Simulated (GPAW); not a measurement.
Two runs on BN (Qingsongite).

```cif
data_structure
_symmetry_space_group_name_H-M 'P 1'
_symmetry_Int_Tables_number 1
_cell_length_a 2.5562
_cell_length_b 2.5562
_cell_length_c 2.5562
_cell_angle_alpha 60.000
_cell_angle_beta 60.000
_cell_angle_gamma 60.000
_cell_volume 11.81
loop_
_atom_site_label
_atom_site_type_symbol
_atom_site_fract_x
_atom_site_fract_y
_atom_site_fract_z
_atom_site_occupancy
B1 B 0.00000 0.00000 0.00000 1
N2 N 0.25000 0.25000 0.25000 1
```

The cell and positions come from the Crystallography Open Database and are kept as given unless a step says otherwise.

The first (GPAW, G0W0 on PBE, PAW, 8×8×8 mesh, 62 bands, screening to 175 eV, Godby-Needs plasmon pole) moved the gap on the mesh from 4.46 eV to 5.97 eV.

What gap does the second give (GPAW, G0W0 with rALDA vertex on PBE, PAW, 8×8×8 mesh, 28 bands, screening to 105 eV, Godby-Needs plasmon pole)?

5.92 eV, that is −0.05 eV from the first. 

These stock PAW sets were not made for GW.

In the G0W0 with rALDA vertex run levels were corrected at 2 k points alone, so a gap called «on the mesh» is the least over those, and an edge elsewhere would be missed.

Wall times in the study that this comes from, which may hold more runs than are used here (GPAW, PBE, BN, 2 atoms, k-mesh 8×8×8, cutoff 600 eV), all on 4 MPI ranks of Intel Xeon Platinum 8375C at 2.90GHz (Ice Lake), shared host:

| run | bands | screening cutoff | frequencies | wall time |
| --- | --- | --- | --- | --- |
| states at fixed density | 72 | – | – | 4.3 s |
| GW | 62 | 175 eV | plasmon pole | 93 s |
| GW | 28 | 105 eV | plasmon pole | 26 s |

Each time is that of one step. Some steps read the files of earlier runs, which need not all be listed here.

[Paths, hosts, dates, memory and timing lines, banners, echoed tables and standing remarks are left out of the program output.]

[Logs are printed without paths, hosts, clocks, repeated set-up lines and the standing remarks that a program may print on its own settings, such as how far it seeks lower states.]

[Runs of the session that timed out or met a known fault of the program may be left out.]

[Hosts, paths, dates, database ids (printed as entryN), source tags and the programs' standing remarks are cut or masked in the printed files.]
